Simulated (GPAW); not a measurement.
# Cost against accuracy in the optics of KI, part 2 of 2

Aim: to see which settings the spectrum of KI depends on, and what each costs.

GPAW 26.7.0; DFT, LDA, plane-wave PAW (GPAW data sets), scalar-relativistic, RPA, optical limit.

So far, electronic dielectric constant ε∞, mean over x, y and z (by symmetry where fewer were run): step 4 (dielectric function, RPA) 2.73.

**7. ALDA kernel (continued)**

Level of this step: DFT, LDA, plane-wave PAW (GPAW data sets), scalar-relativistic, linear-response TDDFT with the ALDA kernel, optical limit (GPAW).

The runs together. The Im ε by photon energy; read off at these points:

| photon energy (eV) | base run | ALDA kernel |
| --- | --- | --- |
| 0.00 | 0 | 0 |
| 0.50 | 0.00705 | 0.00851 |
| 1.00 | 0.0148 | 0.0179 |
| 1.50 | 0.0240 | 0.0291 |
| 2.00 | 0.0363 | 0.0442 |
| 2.50 | 0.0548 | 0.0671 |
| 3.00 | 0.0894 | 0.110 |
| 3.50 | 0.204 | 0.251 |
| 4.00 | 0.596 | 0.742 |
| 4.50 | 0.952 | 1.23 |
| 5.00 | 1.40 | 1.93 |
| 5.50 | 2.51 | 3.46 |
| 5.82 | 3.48 | 4.35 |
| 6.00 | 3.56 | 4.17 |
| 6.50 | 2.77 | 2.90 |
| 7.00 | 2.15 | 2.35 |
| 7.50 | 2.47 | 3.00 |
| 7.73 | 2.70 | 3.24 |
| 7.79 | 2.71 | 3.23 |
| 8.00 | 2.57 | 3.03 |
| 8.50 | 2.36 | 3.03 |
| 9.00 | 2.54 | 2.84 |
| 9.28 | 2.76 | 2.50 |
| 9.50 | 2.39 | 1.81 |
| 10.00 | 1.36 | 0.937 |
| 10.50 | 0.930 | 0.846 |
| 11.00 | 0.873 | 0.779 |
| 11.50 | 0.487 | 0.466 |
| 12.00 | 0.333 | 0.365 |
| 12.50 | 0.437 | 0.572 |
| 13.00 | 0.601 | 0.821 |
| 13.50 | 0.894 | 1.11 |
| 14.00 | 0.883 | 0.944 |
| 14.31 | 0.935 | 0.827 |
| 14.50 | 0.888 | 0.682 |
| 15.00 | 0.583 | 0.472 |
| 15.50 | 0.543 | 0.510 |
| 16.00 | 0.552 | 0.555 |
| 16.50 | 0.538 | 0.562 |
| 17.00 | 0.608 | 0.613 |
| 17.50 | 0.536 | 0.551 |
| 18.00 | 0.499 | 0.519 |
| 18.50 | 0.482 | 0.514 |
| 19.00 | 0.599 | 0.611 |
| 19.50 | 0.549 | 0.500 |

ε∞ goes from 2.73 to 2.96, the main peak goes from 5.95 to 5.82 eV and the centre of weight of the strongest loss peak goes from 11.1 to 10.9 eV, at about the same cost with the bands' step included (this step alone took 23 s, against 18 s).

The most distinct maxima of the Im ε (base run) lie at 5.97, 7.79, 9.28 and 14.31 eV, the highest at 5.97 eV. 

**8. Broadening, 0.3 eV**

The broadening is typed; it stands in for lifetimes and for the finite mesh, and it sets peak heights.

This step: DFT, LDA, plane-wave PAW (GPAW data sets), scalar-relativistic, RPA, optical limit (GPAW 26.7.0).

File df.py:

```python
from gpaw.response.df import DielectricFunction

df = DielectricFunction('full.gpw', frequencies={'type': 'nonlinear', 'domega0': 0.03, 'omega2': 8},
                        ecut=80,
                        eta=0.3,
                        nbands=50,
                        txt='df.txt')
for direction in ['x']:
    df.get_dielectric_function(xc='RPA', direction=direction, filename=f'df_{direction}.csv')
```

Command:

```sh
OMP_NUM_THREADS=1 python df.py
```

The log of the run:

```text
Using integrator: PointIntegrator
NonLinearFrequencyDescriptor(from 0.000 to 62.066 eV, 492 points)
Nonperiodic BCs:  [False False False]
Using integrator: PointIntegrator
NonLinearFrequencyDescriptor(from 0.000 to 62.066 eV, 492 points)
Nonperiodic BCs:  [False False False]

Calculating chi0 body with:
    Ground state adapter containing:
    Number of spins: 1
    Number of kpoints: 1000
    Number of irreducible kpoints: 47
    Number of completely occupied states: 8
    Number of partially occupied states: 8

    Linear response parametrization:
    q_c: [0.0, 0.0, 0.0]
[...]
Calculating chi0 optical extensions with:
    Ground state adapter containing:
    Number of spins: 1
    Number of kpoints: 1000
    Number of irreducible kpoints: 47
    Number of completely occupied states: 8
    Number of partially occupied states: 8

    Linear response parametrization:
    Number of frequency points: 492
    Planewave cutoff: 80.0
    Number of bands: 50
    Number of planewaves: 137
    Broadening (eta): 0.3
Integrating chi0 head and wings.

Symmetries of q_c:
    Direct symmetries (Uq -> q): 48
    Indirect symmetries (TUq -> q): 0
In total 48 allowed symmetries.

47 groups of equivalent kpoints. 95.3% reduction.

Integral kind: spectral function wings
```

Run time: 18 s. Hardware: 1 thread of Arm Neoverse V1, shared host; peak memory 0.63 GiB.

Read-outs, printed or worked out from the files:

| Quantity | Value |
| --- | --- |
| electronic dielectric constant ε∞, mean over x, y and z (by symmetry where fewer were run) | 2.732 |
| main peak of Im epsilon, first axis | 5.979 eV |
| centre of weight of the strongest loss peak in the window | 11.10 eV |

The Im ε has structure finer than the step of the table below, so its rows give means over 1 eV, whole bins alone (the curve runs from 0 to 19.9 eV). Peaks (eV: height): base run 6.0: 3.57, 7.8: 2.71, 9.3: 2.76, 14.3: 0.935; broadening, 0.3 eV 6.0: 3.23, 7.8: 2.55, 14.2: 0.885.

The runs together. Im ε against photon energy; means over each step:

| photon energy (eV) | base run | broadening, 0.3 eV |
| --- | --- | --- |
| 1 | 0.0150 | 0.0225 |
| 2 | 0.0373 | 0.0556 |
| 3 | 0.101 | 0.144 |
| 4 | 0.549 | 0.585 |
| 5 | 1.49 | 1.52 |
| 6 | 3.24 | 3.00 |
| 7 | 2.26 | 2.29 |
| 8 | 2.49 | 2.42 |
| 9 | 2.57 | 2.44 |
| 10 | 1.46 | 1.48 |
| 11 | 0.819 | 0.831 |
| 12 | 0.378 | 0.438 |
| 13 | 0.633 | 0.642 |
| 14 | 0.904 | 0.868 |
| 15 | 0.636 | 0.647 |
| 16 | 0.549 | 0.557 |
| 17 | 0.585 | 0.578 |
| 18 | 0.495 | 0.505 |
| 19 | 0.574 | 0.560 |

ε∞ stays at 2.73, the main peak goes from 5.95 to 5.98 eV and the centre of weight of the strongest loss peak stays at 11.1 eV, at about the same cost with the bands' step included (this step alone took 18 s, against 18 s).

**9. Cost and result**

Missteps, static runs and runs along another axis are left out of this table.

Times include the step that made the bands; memory is that of the last step alone.

Times are for 1 thread of Arm Neoverse V1, shared host. Results by setting:

```
no.                                                 run  electronic dielectric constant ε∞, mean over x, y and z (by symmetry where fewer were run)  main peak of Im epsilon, first axis (eV)  centre of weight of the strongest loss peak in the window (eV)     time  memory (GiB)
  1                            dielectric function, RPA                                                                                       2.733                                     5.951                                                           11.13    2 min          0.63
  2  long-range kernel, α = 0.8 with scissors of 1.5 eV                                                                                       2.650                                     7.238                                                           12.60    2 min          0.63
  3                                         ALDA kernel                                                                                       2.957                                     5.820                                                           10.91  2.1 min           1.5
  4                                  broadening, 0.3 eV                                                                                       2.732                                     5.979                                                           11.10    2 min          0.63
```

**10. Summary of results**

| Item | Value |
| --- | --- |
| electronic dielectric constant ε∞, mean over x, y and z (by symmetry where fewer were run) (RPA) | 2.73 |
| main peak of Im epsilon, first axis | 5.95 eV |
| centre of weight of the strongest loss peak in the window, first axis | 11.1 eV |

In words: ε∞ moves most in “ALDA kernel” (+8 %) and “long-range kernel, α = 0.8 with scissors of 1.5 eV” (-3 %). It changes by under 1 % in “broadening, 0.3 eV”. On the mesh the gap is 3.62 eV and the least direct gap 3.62 eV. Across the runs of step 9 the electronic dielectric constant ε∞, mean over x, y and z (by symmetry where fewer were run) runs from 2.65 (long-range kernel, α = 0.8 with scissors of 1.5 eV) to 2.96 (ALDA kernel). In the base spectrum excitons and phonon-assisted transitions are missing; LDA gaps are as a rule too small, which pulls the onset down and ε∞ up. Long-range and bootstrap kernels model the attraction of electron and hole only roughly. Spin-orbit coupling is left out although heavy atoms are present. The sum runs over mesh points, so small or evenly spaced maxima can still be ripples of the mesh. Besides steps told in other documents, this task had 1 step that the program refused or didn't finish; those not told in a step above aren't shown.

[Machine, clock and banner lines and Python warnings are left out of the logs.]

[Logs are printed without paths, hosts, clocks, repeated set-up lines and the standing remarks that a program may print on its own settings, such as how far it seeks lower states.]

[Hosts, paths, dates, database ids (printed as entryN), source tags and the programs' standing remarks are cut or masked in the printed files.]
